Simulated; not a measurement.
# MgF2 (P4_2/mnm): Ti_Mg, q = 0, part 2 of 2

One charge state (0) of a substitutional impurity in MgF2 (P4_2/mnm), run in a cell of 72 host atoms with 1 Mg taken out and 1 Ti put in.

Plane-wave PAW DFT, PBEsol; relaxation and single points of a defect supercell.

So far: Starting point; Relaxing the atoms, PBEsol.

## (2) Relaxing the atoms, PBEsol (continued)

Level of this step: plane-wave PAW DFT, PBEsol; relaxation of all atoms of a defect supercell; PAW set soft_1.

The steps of the relaxation:

```
step  energy less that of the first step (eV)  largest force component (eV/Å)
   1                                   0.0000                          1.7450
   2                                  -0.6296                          0.9109
   3                                  -1.1175                          0.1079
   4                                  -1.1195                          0.0158
   5                                  -1.1195                          0.0156
```

The atoms that moved most (Å, from the sites as typed, ahead of the random displacement, the mean shift of all atoms taken out):

```
atom      dx      dy      dz  length
 F28  -0.011   0.014  -0.103   0.104
 F34  -0.014   0.012   0.102   0.104
 F54   0.012  -0.014   0.102   0.104
 F48   0.014  -0.012  -0.102   0.103
 F15  -0.030  -0.029   0.001   0.042
 F71   0.029   0.029  -0.001   0.041
Mg62   0.001   0.000  -0.040   0.040
Mg56   0.000   0.000   0.040   0.040
```

The largest force component ends at 0.0156 eV/Å, within the tolerance of 0.02 eV/Å. The energy fell by 1.12 eV, counted from the randomly displaced start.

Neighbours of Ti68 at the end:

```
atom  distance (Å)
 F15         2.033
 F71         2.033
 F48         2.093
 F34         2.093
 F54         2.093
 F28         2.093
Mg56         3.103
Mg62         3.103
```

## (3) Single point on the relaxed structure

Defect states can disperse in a cell of this size, so the energy is taken again at a 2×2×2 shifted mesh, on the relaxed structure. This run also reports how far each state near the gap is spread.

The sampling is now a 2×2×2 shifted mesh.

File q0.point/input.yaml:

```yaml
crystal:
  checkpoint: "../q0.relax_smeared.run"
  host: checkpoint
basis:
  ecutwfc: 420
  xc_grid: 2
hamiltonian:
  xc: pbesol
  pseudopotentials: { kind: paw, paw: { folder: soft_1 }, xc_functional: pbe }
kpoints:
  mp_grid: { grid: [2, 2, 2], shift: [0.5, 0.5, 0.5] }
scf:
  occupations: { method: fermi_dirac, width: 0.01 }
  max_iter: 80
output:
  forces: true
  eigenvalues: true
  charged_corrections:
    epsilon: [2.03, 2.03, 2.06]
    static_epsilon: [5.73, 5.73, 4.84]
    defect_position: [0.5, 0.5, 0.666667]
  eigenstates: { localisation: true }
  populations: true
  band_densities: [{ bands: [v1, v1] }, { bands: [c1, c1] }]
  write_density: true
  write_potential: true
  volumetric_format: npy
  elf: true
checkpoint:
  read: "../q0.relax_smeared.run"
  write: "../q0.point.run"
  compress: false
  write_wavefunctions: false
  write_every: 100000
```

Started as:

```console
> dft run input.yaml --threads 4 --pin off --max-ram 15073MiB --backend cpu --events-out ev --progress --plain --runs-dir out
```

Numbers of over 12 decimals in the logs are rounded to 6 here.

Log:

```text
[...]
crystal.checkpoint: the structure is that of <dir>, a `relax` run, at its step 5: its result, under pbesol at a charge of 0 e; 72 atoms read, 0 with a starting moment; crystal.structure_sha256 for this input is
[...]
Crystal: 72 atoms, lattice volume = 791.292 Å³
Basis set: ecut = 420 eV, 15483 PW (Γ), exchange–correlation on 128×128×128 points (8 copies of the dense FFT grid, shifted against one another)
Bands: 361, of which v1, the nominal top of the filled ones, is band 289 counted from 1 (288 counted from 0)
Symmetry: 1 space group operations
[...]
k-points: 4 of 8 (time reversal used)
[...]
Stability of the state it starts from, as read at its close in the unpolarized treatment: not read negative (Ritz values of 1 − χ₀K, real part plus size of imaginary part, from 1.1 to 1.6, by its mixing steps under no symmetry)
[...]
SCF iter  47: F=-84988.809192 eV  HF=-84988.809192 eV  |F-HF|=7.05e-8  |Δ(HF+E_count)|=   6.45e-9  Δρ=2.53e-6  dr2=9.34e-8  ethr=1.73e-11  ⟨swp⟩=6.0  Hψ=7104  notcnv=0
SCF 1 converged in 47 iterations: F = -84988.809192 eV  dr2 = 9.34e-8
[...]
SCF converged after 47 iterations
Free energy (F): -84988.809192 eV
[...]
Internal energy: -84988.777118 eV  (E = F + TS)
E sigma→0 (E₀):  -84988.793155 eV
Entropy (-TS):   -0.032074 eV (-0.445 meV/atom)
Fermi energy:    9.498019 eV
[...]
--- Forces (eV/Å), atoms counted from 1 ---
  atom   1  Mg    -0.00330734    -0.00314907    -0.00073699
  atom   2  Mg     0.00277425    -0.00211214    -0.00311934
  [... 12 atoms left out ...]
  atom  15  F      0.00753443     0.00601947    -0.00548361
  [... 12 atoms left out ...]
  atom  28  F     -0.00137790    -0.00334788    -0.00149447
  [... 5 atoms left out ...]
  atom  34  F      0.00339806     0.00192005     0.00190350
  [... 13 atoms left out ...]
  atom  48  F     -0.00100358    -0.00327662    -0.00334248
  [... 2 atoms left out ...]
  atom  51  F      0.00027749     0.00110724    -0.00010786
  [... 2 atoms left out ...]
  atom  54  F      0.00094429     0.00281307     0.00254639
  [... 1 atom left out ...]
  atom  56  Mg    -0.00177975     0.00018555    -0.01749231
  [... 5 atoms left out ...]
  atom  62  Mg    -0.00132584     0.00386994     0.01793094
  [... 5 atoms left out ...]
  atom  68  Ti     0.00013973     0.00048863    -0.00043964
  [... 2 atoms left out ...]
  atom  71  F     -0.00645175    -0.00625966     0.00494631
  [... 1 atom left out ...]
  max |Σ_I F_I| component: 1.40e-5 eV/Å
--- Band table (eV) ---
[...]
[... further k-points left out ...]
--- Löwdin populations: 72 sites ---
  site symbol       q [e]
     0     Mg      8.3459
     1     Mg      8.3454
  [... 12 atoms left out ...]
    14      F      7.6651
  [... 12 atoms left out ...]
    27      F      7.6830
  [... 5 atoms left out ...]
    33      F      7.6830
  [... 13 atoms left out ...]
    47      F      7.6830
  [... 2 atoms left out ...]
    50      F      7.7749
  [... 2 atoms left out ...]
    53      F      7.6831
  [... 1 atom left out ...]
    55     Mg      8.3494
  [... 5 atoms left out ...]
    61     Mg      8.3494
  [... 5 atoms left out ...]
    67     Ti     10.9371
  [... 2 atoms left out ...]
    70      F      7.6651
  [... 1 atom left out ...]
  spilling = 0.004213 (of n_electrons = 578.000000)
--- Band densities, each state counted as filled ---
  window                                       electrons  max residual (eV)  cut levels
  bands: [v1, v1]                               2.000000             2.4e-9           0
  bands: [c1, c1]                               2.000000             7.6e-9           0
```

Run time: 4.4 min. Hardware: 4 threads of Arm Neoverse V2, shared host; peak memory 5 GiB.

Under PBEsol at a 2×2×2 shifted mesh the largest force component on this structure is 0.02 eV/Å.

States next to the filling edge at the first k-point, on the run's own zero (eigenstates.tsv). The participation number counts the atoms that a state is spread over, of 72; bands count from 0.

```
spin  band  energy (eV)  occupation  participation  largest share on  share
both   284        1.996        2.00           25.9                F9   0.08
both   285        2.017        2.00           37.5                F3   0.05
both   286        2.025        2.00           28.6               F39   0.06
both   287        2.223        2.00           45.6               F58   0.03
both   288        9.491        1.32            1.8              Ti68   0.73
both   289        9.507        0.59            1.5              Ti68   0.81
both   290        9.520        0.21            1.5              Ti68   0.83
both   291        9.861        0.00           53.9              Ti68   0.08
both   292       11.005        0.00           34.5              Ti68   0.12
both   293       11.078        0.00           54.5              Ti68   0.03
both   294       11.129        0.00            8.0              Ti68   0.34
```

Valence electrons by atom (Löwdin), nearest atoms first, with the excess over far atoms of the same element, which can also hold differences between inequivalent host sites (the log counts sites from 0):

```
atom  distance from the centre (Å)  electrons  excess
Ti68                          0.00     10.937       -
 F71                          2.03      7.665  -0.111
 F15                          2.03      7.665  -0.111
 F48                          2.09      7.683  -0.093
 F28                          2.09      7.683  -0.093
 F54                          2.09      7.683  -0.093
 F34                          2.10      7.683  -0.093
Mg62                          3.10      8.349   0.003
```

Valence density in the ab plane at fractional z = 0.667, through the centre, with atoms of Mg and F and Ti within 0.45 Å of it. It is the smooth field of the valence electrons, not physical close to the nuclei.

Values in e/Å³, 13 rows by 16 columns, each cell a mean:
```
 6  0  0  0  0  0  0  4  6  0  0  0  0  0  0  3
 0  0  0  0  1  7  4  0  0  0  0  0  1  7  4  0
 0  0  0  0  1  4  2  0  0  0  0  0  1  4  2  0
 0  1  2  1  0  0  0  0  0  1  3  1  0  0  0  0
 0  2  9  3  0  0  0  0  0  2  9  4  0  0  0  0
 3  0  1  0  0  0  0  2  3  1  1  0  0  0  0  2
15  1  0  0  0  0  1  6  8  2  0  0  0  0  0  8
 1  0  0  0  0  2  1  1  1  0  0  0  0  3  1  1
 0  0  0  0  2  9  4  0  0  0  0  0  1  8  4  0
 0  0  0  0  0  1  1  0  0  0  0  0  0  1  1  0
 0  2  7  2  0  0  0  0  0  2  7  3  0  0  0  0
 0  1  5  2  0  0  0  0  0  1  5  2  0  0  0  0
12  1  0  0  0  0  0  7 11  1  0  0  0  0  0  6
```
Columns run along a (9.3 Å), rows up along b (9.3 Å). Atoms in or near the plane, at fractional coordinates: Mg at (0.00, 0.00), F at (0.34, 0.35), F at (0.15, 0.15), Mg at (0.00, 0.50), F at (0.35, 0.85), F at (0.15, 0.65), Mg at (0.50, 0.00), F at (0.85, 0.35), F at (0.65, 0.15), Ti at (0.50, 0.50), F at (0.85, 0.85), F at (0.65, 0.66).

ELF in the ab plane at fractional z = 0.667, through the centre, with atoms of Mg and F and Ti within 0.45 Å of it. It is the smooth field of the valence electrons, not physical close to the nuclei.

Ten even steps from '_' (0.01) to '@' (0.80), each cell a mean:
```
----__________..----....------__________..----....--
::__________::**@@@@##::..::..________::**@@@@##::..
____________==@@@@@@@@##..____________==@@@@@@@@##..
____________++@@%%##@@@@--____________++@@%%##@@@@--
____________--%%@@@@@@##::____________::%%@@@@@@##::
____--++++::..--##%%##--______::++++--..::##%%##==__
__--%%@@@@%%--__..::..______--##@@@@%%==__..::..____
..**@@@@%%@@##::____________++@@@@%%@@%%::__________
__**@@%%##@@%%::____......__--@@@@%%@@%%::__________
__::##@@@@@@**..__..::==++--..==@@@@@@**..__________
--::::++##++::____..--%%@@%%**..--++++::________..--
..--..__..__________::%%%%##%%==________________::--
----__________..::::..++%%%%@@**..______..----....--
::..________::**%%%%==::++####==::____..**%%@@##::..
____________==@@@@@@@@==....::::..____==@@@@@@@@##..
____________++@@%%##@@%%::____________++@@%%##@@@@--
____________--%%@@@@@@##::____________::%%@@@@@@##::
____::==++::..--##%%##--______::==++::..--##%%##==__
__--%%@@@@%%--__..::..______--##@@@@%%--__..::..____
..**@@@@%%@@##..__________..**@@@@%%@@##::__________
__**@@%%##@@%%::____________++@@%%##@@%%::__________
__::##@@@@@@**..____________..##@@@@@@**..__________
--::..**##++::________..----::..**##++::________..--
..--..__..____________::::..--..__..____________::--
```
Columns run along a (9.3 Å), rows up along b (9.3 Å). Atoms in or near the plane, at fractional coordinates: Mg at (0.00, 0.00), F at (0.34, 0.35), F at (0.15, 0.15), Mg at (0.00, 0.50), F at (0.35, 0.85), F at (0.15, 0.65), Mg at (0.50, 0.00), F at (0.85, 0.35), F at (0.65, 0.15), Ti at (0.50, 0.50), F at (0.85, 0.85), F at (0.65, 0.66).

Electrostatic potential energy in the ab plane at fractional z = 0.667, through the centre, with atoms of Mg and F and Ti within 0.45 Å of it. With pseudopotentials it is smooth inside the atoms' cores, unlike the true potential.

Ten even steps from '0' (-44 eV) to '9' (11 eV), each cell a mean:
```
01689999998400168999999840
46899999878754689999987875
88999997314888899999831488
99999996102899999999610289
99999998425999999999843599
99999999889999999999988999
99965899999999996579999999
99621489999999961138999999
99610399999998861038999999
78854799999865675579999987
13789999998522368999999861
00689999997311248999999830
01689999997311258999999840
46899999878643579999987875
88999997324877899999832488
99999995103899999999610289
99999997325999999999843599
99999999889999999999988999
99976899999999996689999999
99621489999999961148999999
99510399999999961038999999
78754799999877885479999987
13799999998611379999999861
00689999998300068999999830
```
Columns run along a (9.3 Å; values clipped at the 3rd and 97th percentile), rows up along b (9.3 Å). Atoms in or near the plane, at fractional coordinates: Mg at (0.00, 0.00), F at (0.34, 0.35), F at (0.15, 0.15), Mg at (0.00, 0.50), F at (0.35, 0.85), F at (0.15, 0.65), Mg at (0.50, 0.00), F at (0.85, 0.35), F at (0.65, 0.15), Ti at (0.50, 0.50), F at (0.85, 0.85), F at (0.65, 0.66).

## (4) Outcome

```json
{
 "charge": "0",
 "total moment": "none, the run has no spin polarisation",
 "energy over the lowest state of this charge, uncorrected": "0.96 eV",
 "energy gained in the first finished relaxation of this state as set up": "1.12 eV, from the randomly displaced start",
 "largest displacement from the ideal sites": "0.10 Å",
 "neighbours of Ti68": "F 2.03, F 2.03, F 2.09, F 2.09, F 2.09, F 2.09 Å",
 "move of Ti68 off its site": "0.00 Å",
 "states at the filling edge": "filled in part"
}
```

**Reading.** At charge 0 the cell relaxes by 1.12 eV from its start (a figure that depends in part on that start) in its first finished relaxation; after the last one (PBEsol) atoms stand up to 0.10 Å from the ideal sites. place-levels (PBEsol) holds charge 0 at 2 μB (lowest) and 0 μB (0.96 eV over the lowest), and puts (+1/0) at 5.23 eV and (0/−1) at 6.89 eV (with band filling) above the valence top, with a gap of 6.89 eV. Another run of this charge, with another spin or start, lies 0.96 eV lower under PBEsol at a 2×2×2 shifted mesh, so this is not the ground state. The energy fell by 1.120 eV from the randomly displaced start; against the sites as typed, F28 ends farthest off, by 0.10 Å, once the mean shift is taken out. Under PBEsol at a 2×2×2 shifted mesh, some levels at the filling edge are filled in part, under a smearing of 0.01 eV. Fixed occupations did not converge here, and a width of 0.01 eV did. What this leaves open: PBEsol makes the gap too small and tends to spread out bound carriers.

[Logs are printed without paths, hosts, clocks, repeated set-up lines and the standing remarks that a program may print on its own settings, such as how far it seeks lower states.]

[Hosts, paths, dates, database ids (printed as entryN), source tags and the programs' standing remarks are cut or masked in the printed files.]

[A defect's name tells the site on which it was built; relaxed atoms can leave that site.]

[For some hosts the program warned that the k-mesh of the response run may be too coarse for force constants and the static dielectric constant; such warnings are not shown here.]
